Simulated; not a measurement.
## Ga_i (6-fold void) (+2) in a 120-atom cell of Ga2O3 (C2/m)

How does the lattice of Ga2O3 (C2/m) respond to Ga_i (6-fold void) at charge +2, and which states lie at the filling edge? The model is a cell of 120 host atoms with 1 Ga put in.

Program: an electronic-structure code. Level of theory: plane-wave PAW DFT, r2SCAN and PBEsol; relaxation and single points of a defect supercell at fixed charge in a uniform background. Results are calculated unless marked as measured.

In doubt: warnings of the run leave room for a lower electronic state (step 2), so energies may not be the lowest and differences between runs may mislead.

### 1. The structure

The cell holds 121 atoms: 49 Ga and 72 O. Its edges and angles: a = 12.253 Å, b = 9.117 Å, c = 11.616 Å, α = 90.0°, β = 103.8°, γ = 90.0°. It derives from Ga2O3 (space group C2/m). Nearest the centre at fractional (0.678, 0.667, 0.380): Ga121 at 0.00 Å, O96 at 1.90 Å, O56 at 1.90 Å, Ga88 at 1.90 Å, Ga48 at 1.90 Å, O100 at 1.90 Å, O90 at 2.11 Å, Ga84 at 2.55 Å. The cell carries charge +2.

Known beforehand: the electronic dielectric constant, (4.07, 4.18, 4.18), and the static one, principal values (10.78, 10.83, 13.86), computed on the host (DFPT, PBEsol, on the r2SCAN cell), and a cell off the functional's own equilibrium shifts the ionic part.

The cell's shortest repeat is 9.1 Å.

The total moment is held at 1 μB.

### 2. Relaxation, r2SCAN

Random displacements of about 0.05 Å break the site symmetry at the start, so that the relaxation can reach a distorted minimum if there is one. Forces are taken at one point at (¼, ¼, ¼). The cell holds 2 electrons fewer than the neutral one, with a uniform background that keeps it neutral on the whole. The electron count is odd, so at least one spin is unpaired; this run locks the moment at 1 μB.

The input, qp2_M1.relax/input.yaml:

```yaml
crystal:
  lattice:
    - [12.25319083, 0.0, -0.00523009]
    - [0.0, 3.03896096, 0.0]
    - [-1.38346229, 0.0, 5.64095242]
  atoms:
    - { symbol: Ga, position: [0.34129147, 0.0, 0.68554557] }
    - { symbol: Ga, position: [0.84129147, 0.5, 0.68554557] }
    - { symbol: Ga, position: [0.15870853, 0.5, 0.31445443] }
    - { symbol: Ga, position: [0.65870853, 0.0, 0.31445443] }
    - { symbol: Ga, position: [0.4094761, 0.5, 0.2051927] }
    - { symbol: Ga, position: [0.9094761, 0.0, 0.2051927] }
    - { symbol: Ga, position: [0.0905239, 0.0, 0.7948073] }
    - { symbol: Ga, position: [0.5905239, 0.5, 0.7948073] }
    - { symbol: O, position: [0.003746, 0.5, 0.74380369] }
    - { symbol: O, position: [0.503746, 0.0, 0.74380369] }
    - { symbol: O, position: [0.496254, 0.0, 0.25619631] }
    - { symbol: O, position: [0.996254, 0.5, 0.25619631] }
    - { symbol: O, position: [0.32666853, 0.5, 0.43647625] }
    - { symbol: O, position: [0.82666853, 0.0, 0.43647625] }
    - { symbol: O, position: [0.17333147, 0.0, 0.56352375] }
    - { symbol: O, position: [0.67333147, 0.5, 0.56352375] }
    - { symbol: O, position: [0.16419004, 0.0, 0.10911846] }
    - { symbol: O, position: [0.66419004, 0.5, 0.10911846] }
    - { symbol: O, position: [0.33580996, 0.5, 0.89088154] }
    - { symbol: O, position: [0.83580996, 0.0, 0.89088154] }
  supercell: [1, 3, 2]
  defects:
    - { interstitial: { symbol: Ga, position: [0.677995, 0.666667, 0.38046] } }
total_charge: 2
basis:
  ecutwfc: 500
  xc_grid: 2
hamiltonian:
  xc: r2scan
  pseudopotentials: { kind: paw, paw: { folder: soft_1 } }
kpoints:
  mp_grid: { grid: [1, 1, 1], shift: [0.25, 0.25, 0.25] }
magnetization:
  spin_polarized: true
  initial_magnetization: 1
  spin_locking: { lock_magnetization: hard }
scf:
  occupations: { method: fixed }
  max_iter: 60
output:
  forces: true
  charged_corrections:
    epsilon: [4.07, 4.18, 4.18]
    static_epsilon: [[11.02, 0.0, -0.83], [0.0, 10.83, 0.0], [-0.83, 0.0, 13.62]]
relax:
  f_tol: 0.02
  max_steps: 80
  random_displacement: { amplitude: 0.05, seed: 2961 }
checkpoint:
  write: "../qp2_M1.relax.run"
  compress: false
  write_wavefunctions: true
  write_every: 100000
```

The run is started by

```
dft run input.yaml --threads 32 --pin off --max-ram 56524MiB --backend cuda --events-out ev --progress --plain --runs-dir out --max-vram 78GiB
```

What it wrote:

```text
[... repeated set-up lines and file paths are left out, and long positions are rounded to six places ...]
Warning: This run holds its total moment fixed (magnetization.spin_locking.lock_magnetization: hard) and mixes its density by anderson or broyden (scf.mixing.algorithm, typed or taken by auto). Slabs  [...]
Engine: dft, aarch64-unknown-linux-gnu
[...]
Pseudopotential: Ga, paw, valence charge 13, recommended cutoff 500 eV (meta_gga), soft_1/Ga.paw
Pseudopotential: O, paw, valence charge 6, recommended cutoff 500 eV (meta_gga), soft_1/O.paw
Functional definition: r2SCAN
[...]
Crystal: 121 atoms, lattice volume = 1260.180 Å³
Basis set: ecut = 500 eV, 32007 PW (Γ), exchange–correlation on 180×144×180 points (8 copies of the dense FFT grid, shifted against one another)
Bands: 655, of which v1, the nominal top of the filled ones, is band 534 counted from 1 (533 counted from 0)
[...]
k-points: 1
[...]
SCF 3 converged in 10 iterations: F = -226739.976212 eV  dr2 = 2.28e-6
[...]
SCF 6 converged in 9 iterations: F = -226740.910577 eV  dr2 = 1.73e-6
[...]
relax step   7: F+E_penalty+E_count = -226741.04114062 eV  Δ(F+E_penalty+E_count) = -1.306e-1 eV  max|allowed force component| = 3.699e-1 eV/Å  Δτ_max = 0.1906 Å  (8 SCF iters, dr2 threshold 5.21e-5 e [...]
[... the SCF cycles and remarks between the steps are left out from here to the last step ...]
relax step  10: F+E_penalty+E_count = -226741.40082772 eV  Δ(F+E_penalty+E_count) = -9.361e-2 eV  max|allowed force component| = 3.805e-1 eV/Å  Δτ_max = 0.2000 Å  (8 SCF iters, dr2 threshold 1.00e-4 e [...]
[...]
SCF 12 converged in 11 iterations: F = -226741.468509 eV  dr2 = 6.45e-8
[...]
SCF 15 converged in 10 iterations: F = -226741.491844 eV  dr2 = 3.39e-8
[...]
relax step  16: F+E_penalty+E_count = -226741.49243765 eV  Δ(F+E_penalty+E_count) = -5.938e-4 eV  max|allowed force component| = 1.352e-2 eV/Å  Δτ_max = 0.0070 Å  (9 SCF iters, accepted)
[...]
```

It took 35 s on 1 × NVIDIA GB200 with 32 threads of Arm Neoverse V2, shared host; peak memory 4.1 GiB; 1.9 min of CPU time.

Step by step:

```tsv
step	energy less that of the first step (eV)	largest force component (eV/Å)
1	0.0000	13.4370
2	-7.8514	4.7400
3	-10.1136	2.2141
4	-10.6810	0.6493
5	-10.9077	0.4830
6	-11.0480	0.3320
7	-11.1785	0.3699
8	-11.4030	0.3149
9	-11.4446	0.7717
10	-11.5382	0.3805
11	-11.5068	0.8033
12	-11.6059	0.2006
13	-11.6270	0.0651
14	-11.6220	0.2370
15	-11.6292	0.0444
16	-11.6298	0.0135
```

Relaxation steps 11, 14 were tried and not accepted.

The atoms that moved most (Å, from the sites as typed, ahead of the random displacement, the mean shift of all atoms taken out):

```tsv
atom	dx	dy	dz	length
Ga121	0.330	0.001	1.622	1.655
Ga104	-0.436	0.000	0.343	0.555
Ga106	0.459	0.000	0.200	0.500
O114	0.068	0.000	-0.282	0.290
O100	0.259	0.000	0.128	0.289
O111	-0.173	0.000	-0.079	0.190
O112	0.122	0.120	0.038	0.175
O72	0.122	-0.120	0.038	0.175
```

The largest force component ends at 0.0135 eV/Å, within the tolerance of 0.02 eV/Å. The energy fell by 11.63 eV, counted from the randomly displaced start.

Neighbours of Ga121 at the end:

```tsv
atom	distance (Å)
O100	1.848
O78	1.906
O118	1.906
O114	2.006
Ga104	2.554
Ga106	2.588
Ga48	2.671
Ga88	2.672
```

### 3. Single point

The relaxed structure is kept and the sampling changed to a 2×2×2 shifted mesh. This run also reports how far each state near the gap is spread, and the spin density at the nuclei.

The sampling is now a 2×2×2 shifted mesh.

The input, qp2_M1.point/input.yaml:

```yaml
crystal:
  checkpoint: "../qp2_M1.relax.run"
  host: checkpoint
total_charge: 2
basis:
  ecutwfc: 500
  xc_grid: 2
hamiltonian:
  xc: r2scan
  pseudopotentials: { kind: paw, paw: { folder: soft_1 } }
kpoints:
  mp_grid: { grid: [2, 2, 2], shift: [0.5, 0.5, 0.5] }
magnetization:
  spin_polarized: true
  initial_magnetization: 1
  spin_locking: { lock_magnetization: hard }
scf:
  occupations: { method: fermi_dirac, width: 0.01 }
  max_iter: 60
output:
  forces: true
  eigenvalues: true
  charged_corrections:
    epsilon: [4.07, 4.18, 4.18]
    static_epsilon: [[11.02, 0.0, -0.83], [0.0, 10.83, 0.0], [-0.83, 0.0, 13.62]]
    defect_position: [0.677995, 0.666667, 0.38046]
  eigenstates: { localisation: true }
  populations: true
  efg: {}
checkpoint:
  read: "../qp2_M1.relax.run"
  write: "../qp2_M1.point.run"
  compress: false
  write_wavefunctions: false
  write_every: 100000
```

What it wrote:

```text
[...]
crystal.checkpoint: the structure is that of <dir>, a `relax` run, at its step 16: its result, under r2scan at a charge of 2 e; 121 atoms read, 0 with a starting moment; crystal.structure_sha256 for t [...]
[...]
Crystal: 121 atoms, lattice volume = 1260.180 Å³
Basis set: ecut = 500 eV, 32007 PW (Γ), exchange–correlation on 180×144×180 points (8 copies of the dense FFT grid, shifted against one another)
Bands: 655, of which v1, the nominal top of the filled ones, is band 534 counted from 1 (533 counted from 0)
[...]
k-points: 4 of 8 (time reversal used)
[...]
SCF iter   1: F=—  HF=-226741.491311 eV  |F-HF|=—  |Δ(HF+E_count)|=         —  Δρ=1.39e-4 (↑1.39e-4 ↓3.88e-5)  dr2=8.10e-4  dr2_τ=3.42e-6  dr2_m=6.33e-5  M=1.000 μB ∫|m|=1.129 μB  β_m=1.20  ethr=1.26e [...]
[...]
SCF 1 converged in 8 iterations: F = -226741.494077 eV  dr2 = 1.57e-8
[...]
SCF converged after 8 iterations
[...]
--- Löwdin populations: 121 sites ---
[...]
spilling = 0.002652 (of n_electrons = 1067.000000)
[...]
```

The job ended after 18 s (1 × NVIDIA GB200 with 32 threads; peak memory 5.3 GiB; 4.7 min of CPU time).

Under r2SCAN at a 2×2×2 shifted mesh the largest force component on this structure is 0.03 eV/Å.

States next to the filling edge at the first k-point, on the run's own zero (eigenstates.tsv). The participation number counts the atoms that a state is spread over, of 121; bands count from 0.

```tsv
spin	band	energy (eV)	occupation	participation	largest share on	share
down	527	7.701	1.00	26.2	O30	0.08
down	528	7.720	1.00	35.2	O52	0.05
down	529	7.761	1.00	37.2	O91	0.06
down	530	7.780	1.00	29.4	O11	0.08
down	531	7.820	1.00	13.7	O32	0.14
down	532	7.875	1.00	32.9	O19	0.09
down	533	11.392	0.00	39.5	Ga121	0.10
down	534	12.201	0.00	55.2	Ga121	0.09
down	535	12.627	0.00	93.9	Ga104	0.02
down	536	12.924	0.00	60.8	Ga121	0.07
down	537	13.350	0.00	61.8	Ga104	0.06
up	528	7.715	1.00	35.0	O69	0.06
up	529	7.753	1.00	37.4	O57	0.05
up	530	7.775	1.00	28.8	O11	0.08
up	531	7.817	1.00	13.4	O32	0.15
up	532	7.870	1.00	32.2	O19	0.09
up	533	10.682	1.00	11.3	Ga121	0.23
up	534	11.921	0.00	95.5	Ga121	0.04
up	535	12.588	0.00	97.4	Ga104	0.03
up	536	12.760	0.00	89.4	Ga121	0.03
up	537	13.259	0.00	63.8	Ga104	0.06
up	538	13.657	0.00	55.4	Ga104	0.09
```

Under r2SCAN at the first k-point of a 2×2×2 shifted mesh, the highest filled state is spin up, spread over 11 of 121 atoms, and the lowest empty one, 0.71 eV above it, is spin down, spread over 39 of 121 atoms.

The largest moments in the atoms' spheres: O118 0.07, O78 0.07, O100 0.07, Ga121 0.05, O90 0.04, O56 0.03 μB.

Contact couplings A = (2/3) μ0 ge μB gN μN ρs / (2S h), for each element's most abundant magnetic isotope:

```tsv
atom	isotope	distance from the centre (Å)	contact spin density (e/Å³)	A (MHz)
Ga121	69Ga	1.66	14.5	2307.8
Ga64	69Ga	4.51	1.67	265.9
Ga24	69Ga	4.51	1.66	265.2
Ga48	69Ga	1.95	1.47	234.4
Ga88	69Ga	1.95	1.46	233.2
O78	17O	2.60	1.80	-161.3
O118	17O	2.60	1.79	-161.2
Ga81	69Ga	4.14	0.914	145.7
O100	17O	2.19	1.12	-100.4
Ga104	69Ga	3.76	0.580	92.5
```

### 4. Single point, PBEsol

PBEsol on the same structure is run to see how far the result rests on the functional, though not on the errors that semilocal functionals share; the sampling changes too, to one point at (¼, ¼, ¼), so differences hold both changes.

The sampling is now one point at (¼, ¼, ¼).

The input, qp2_M1.pbesol/input.yaml:

```yaml
crystal:
  checkpoint: "../qp2_M1.relax.run"
  host: checkpoint
total_charge: 2
basis:
  ecutwfc: 420
  xc_grid: 2
hamiltonian:
  xc: pbesol
  pseudopotentials: { kind: paw, paw: { folder: soft_1 }, xc_functional: pbe }
kpoints:
  mp_grid: { grid: [1, 1, 1], shift: [0.25, 0.25, 0.25] }
magnetization:
  spin_polarized: true
  initial_magnetization: 1
  spin_locking: { lock_magnetization: hard }
scf:
  occupations: { method: fermi_dirac, width: 0.01 }
  max_iter: 60
output:
  forces: true
  eigenvalues: true
  charged_corrections:
    epsilon: [4.07, 4.18, 4.18]
    static_epsilon: [[11.02, 0.0, -0.83], [0.0, 10.83, 0.0], [-0.83, 0.0, 13.62]]
    defect_position: [0.677995, 0.666667, 0.38046]
checkpoint:
  write: "../qp2_M1.pbesol.run"
  compress: false
  write_wavefunctions: false
  write_every: 100000
```

What it wrote:

```text
[...]
Crystal: 121 atoms, lattice volume = 1260.180 Å³
Basis set: ecut = 420 eV, 24677 PW (Γ), exchange–correlation on 180×128×160 points (8 copies of the dense FFT grid, shifted against one another)
Bands: 655, of which v1, the nominal top of the filled ones, is band 534 counted from 1 (533 counted from 0)
[...]
spin=Collinear: Resta preconditioning applied to the charge; magnetization (m = ρ↑ − ρ↓) channel mixes plain (no charge-response kernel on spin).
SCF iter   2: F=—  HF=-223877.921462 eV  |F-HF|=—  |Δ(HF+E_count)|=    1.72e1  Δρ=4.12e-2 (↑4.02e-2 ↓4.12e-2)  dr2=3.94e1  dr2_m=4.94e-2  M=1.000 μB ∫|m|=1.053 μB  β_m=0.58  ethr=3.10e-3  ⟨swp⟩=2.5  H [...]
[...]
SCF iter   5: F=—  HF=-223862.714334 eV  |F-HF|=—  |Δ(HF+E_count)|=   1.98e-1  Δρ=1.49e-3 (↑1.47e-3 ↓1.49e-3)  dr2=7.06e-2  dr2_m=7.68e-6  M=1.000 μB ∫|m|=1.076 μB  β_m=0.81  ethr=2.30e-5  ⟨swp⟩=3.0   [...]
SCF iter   6: F=—  HF=-223862.718829 eV  |F-HF|=—  |Δ(HF+E_count)|=   4.50e-3  Δρ=2.13e-4 (↑2.13e-4 ↓2.00e-4)  dr2=1.96e-3  dr2_m=6.49e-6  M=1.000 μB ∫|m|=1.078 μB  β_m=0.89  ethr=6.62e-6  ⟨swp⟩=2.0   [...]
[...]
SCF 1 converged in 12 iterations: F = -223862.725968 eV  dr2 = 3.16e-8
[...]
SCF converged after 12 iterations
[...]
```

Wall time 3.2 s (1 × NVIDIA GB200 with 32 threads); peak memory 1.6 GiB.

Under PBEsol at one point at (¼, ¼, ¼) the largest force component on this structure is 0.30 eV/Å, so it isn't at rest in these settings. Filled and empty levels lie 0.31 eV apart, against 0.71 eV under r2SCAN at the same k-points.

The largest moments in the atoms' spheres: O118 0.06, O100 0.06, O78 0.06, Ga121 0.04, O90 0.03, O56 0.03 μB.

From the caveats of place-levels on the r2SCAN run of this state at a 2×2×2 shifted mesh, each cut to its opening words:

- charge +2 (1 μB): it parts from the run at its places by a charge that spreads by about 3.6 Å along one vector (2 Å or more is wide), by its potential at epsilon [4.07, 4.18, [...]
- charge +2 (1 μB): the far atoms show a dipole or second moment of the defect's charge, for which the correction takes or leaves out 0.062 eV: further moments aren't read, and [...]
- charge +2 (1 μB): its displacements don't fall off away from the defect: farther atoms stand 0.038 Å off the host's places
- charge +2 (1 μB): flagged: stability check not made

### 5. What came out

```json
{"charge": "+2", "total moment": "1.00 μB, locked in the input", "energy gained in the first finished relaxation of this state as set up": "11.63 eV, from the start as set up", "largest displacement from the places given at the start (r2SCAN)": "1.65 Å", "neighbours of Ga121 (r2SCAN)": "O 1.85, O 1.91, O 1.91, O 2.01, Ga 2.55, Ga 2.59 Å", "correction by place-levels, image charge and alignment (r2SCAN)": "1.00 eV", "highest filled state at the first k-point": "spin up, spread over 11 of 121 atoms", "lowest empty state at the first k-point": "0.71 eV above it, spin down, spread over 39 of 121 atoms", "largest contact hyperfine coupling": "2308 MHz (69Ga, Ga121)"}
```

What this shows: At charge +2 the cell relaxes by 11.63 eV from its start (a figure that depends in part on that start) in its first finished relaxation; after the last one (r2SCAN) atoms stand up to 1.65 Å from the places given at the start; at the first k-point the highest filled state is spread over 11 of 121 atoms and the lowest empty one lies 0.71 eV above it. place-levels (r2SCAN) holds charge +2 at 1 μB, and puts (+3/+2) at 2.44 eV and (+2/+1) at 2.54 eV above the valence top, with a gap of 3.04 eV. The energy fell by 11.630 eV from the randomly displaced start; against the sites as typed, Ga121 ends farthest off, by 1.65 Å, once the mean shift is taken out. Ga121 ends 1.66 Å from where it was put, so the defect's name tells the start alone. Against a neutral run at the same places, place-levels reads the difference in charge as wide (3.60 Å where it is widest against the cell, wide from 1.95 Å); the carrier so read can be that of either run. Keep in mind: r2SCAN makes the gap too small and tends to spread out bound carriers.

[Logs are printed without paths, hosts, clocks, repeated set-up lines and the standing remarks that a program may print on its own settings, such as how far it seeks lower states.]

[Hosts, paths, dates, database ids (printed as entryN), source tags and the programs' standing remarks are cut or masked in the printed files.]

[A defect's name tells the site on which it was built; relaxed atoms can leave that site.]

[For some hosts the program warned that the k-mesh of the response run may be too coarse for force constants and the static dielectric constant; such warnings are not shown here.]
